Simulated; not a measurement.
The system is SiO2, space group Pbcn.

It takes space group Pbcn (No. 60, orthorhombic). The conventional cell has a = 4.081 Å, b = 5.041 Å, c = 4.495 Å, α = 90.00°, β = 90.00°, γ = 90.00°. Nearest to Si lie 6 O at 1.77 to 1.82 Å. Nearest to O lie 3 Si at 1.77 to 1.82 Å. Farther neighbours and most contacts between anions are not listed.

```xyz
12
Lattice="4.0813 0.0000 0.0000 0.0000 5.0406 0.0000 0.0000 0.0000 4.4954" Properties=species:S:1:pos:R:3 pbc="T T T"
Si    2.0406    1.7537    3.3716
Si    0.0000    0.7666    1.1239
Si    2.0406    3.2868    1.1239
Si    0.0000    4.2740    3.3716
O     1.0954    3.1108    2.6080
O     3.1360    4.4500    1.8874
O     0.9453    4.4500    0.3603
O     2.9859    3.1108    4.1351
O     1.0954    1.9297    0.3603
O     3.1360    0.5905    4.1351
O     0.9453    0.5905    2.6080
O     2.9859    1.9297    1.8874
```

Level of theory: DFT PBEsol, scalar-relativistic, plane waves, PAW; PAW set soft_1. Run with cutoff 600 eV, 6×4×4 k-mesh, Gaussian occupations, smearing width 0.01 eV, band mesh 10×8×10, PAW set soft 1. Semilocal functionals usually give gaps that are too small, and light masses that are too light along with them.

**Question.** What does the calculation give for the electronic bands?

The 64 valence electrons fill 32 bands exactly, which allows a gap. On this path the gap is direct, 5.64 eV, with the valence top at Γ and the conduction bottom at Γ.

Electronic bands along the path, in eV, zero at the Fermi level of the run; v1 is the highest filled band, c1 the lowest empty one:

```csv
point,v4,v3,v2,v1,c1,c2,c3,c4
Γ,-3.62,-3.21,-3.17,-2.82,2.82,4.80,5.88,6.07
halfway,-3.84,-3.60,-3.14,-3.04,3.86,4.71,5.30,5.89
X,-3.35,-3.35,-3.19,-3.19,4.91,4.91,5.33,5.33
halfway,-3.77,-3.77,-3.22,-3.22,5.11,5.11,5.90,5.90
S,-4.04,-4.04,-3.30,-3.30,5.29,5.29,6.45,6.45
halfway,-3.90,-3.90,-3.35,-3.35,5.00,5.00,7.01,7.01
Y,-4.55,-4.55,-3.06,-3.06,4.69,4.69,6.94,6.94
halfway,-4.28,-3.84,-3.14,-2.89,3.54,5.46,5.65,6.64
Γ,-3.62,-3.21,-3.17,-2.82,2.82,4.80,5.88,6.07
halfway,-3.77,-3.51,-3.35,-2.93,3.78,5.18,5.84,5.90
Z,-3.58,-3.58,-3.30,-3.30,4.96,4.96,5.28,5.28
halfway,-3.81,-3.81,-3.31,-3.31,4.25,4.25,5.46,5.46
U,-3.60,-3.60,-3.60,-3.60,4.79,4.79,4.79,4.79
halfway,-3.74,-3.74,-3.74,-3.74,5.08,5.08,5.08,5.08
R,-3.83,-3.83,-3.83,-3.83,5.39,5.39,5.39,5.39
halfway,-4.22,-4.22,-3.23,-3.23,5.21,5.21,6.11,6.11
T,-3.61,-3.61,-3.61,-3.61,6.00,6.00,6.00,6.00
halfway,-3.78,-3.78,-3.38,-3.38,5.41,5.41,5.67,5.67
Z,-3.58,-3.58,-3.30,-3.30,4.96,4.96,5.28,5.28
jump to X,-3.35,-3.35,-3.19,-3.19,4.91,4.91,5.33,5.33
halfway,-3.57,-3.57,-3.31,-3.31,4.83,4.83,5.39,5.39
U,-3.60,-3.60,-3.60,-3.60,4.79,4.79,4.79,4.79
jump to Y,-4.55,-4.55,-3.06,-3.06,4.69,4.69,6.94,6.94
halfway,-4.11,-4.11,-3.13,-3.13,4.98,4.98,6.92,6.92
T,-3.61,-3.61,-3.61,-3.61,6.00,6.00,6.00,6.00
jump to S,-4.04,-4.04,-3.30,-3.30,5.29,5.29,6.45,6.45
```

Wall times in the study that this comes from, which may hold more runs than are used here (SiO2, 12 atoms, cutoff 600 eV), all on 4 threads of Arm Neoverse V2, shared host:

| run | level | k-mesh | dense mesh | runs | wall time |
| --- | --- | --- | --- | --- | --- |
| SCF | PBEsol | 4×4×4 | – | 1 | 2.5 s |
| cell relaxation | PBEsol | 6×4×4 | – | 2 | 18 to 19 s each |
| SCF, dense-mesh levels and bands, from a saved state | PBEsol | 6×4×4 | 10×8×10 | 1 | 19 s |
| SCF and states at listed k-points, from a saved state | PBEsol | 6×4×4 | – | 3 | 4.4 to 14 s each |
| relaxation of atoms and states at listed k-points | PBEsol | 4×4×4 | – | 8 | 7.8 to 12 s each |
| DFPT phonons | PBEsol | 6×4×4 | – | 1 | 93 s |
| SCF | r2SCAN | 6×4×4 | – | 1 | 7.2 s |
| SCF, dense-mesh levels and bands, from a saved state | r2SCAN | 6×4×4 | 10×8×8 | 1 | 24 s |
| SCF and states at listed k-points, from a saved state | r2SCAN | 6×4×4 | – | 3 | 6.6 to 20 s each |

Each time is that of one step. Some steps read the files of earlier runs, which need not all be listed here.

[Launcher and loader lines and one remark on files are left out of these logs.]

[Logs are printed without paths, hosts, clocks, repeated set-up lines and the standing remarks that a program may print on its own settings, such as how far it seeks lower states.]

[Hosts, paths, dates, database ids (printed as entryN), source tags and the programs' standing remarks are cut or masked in the printed files.]
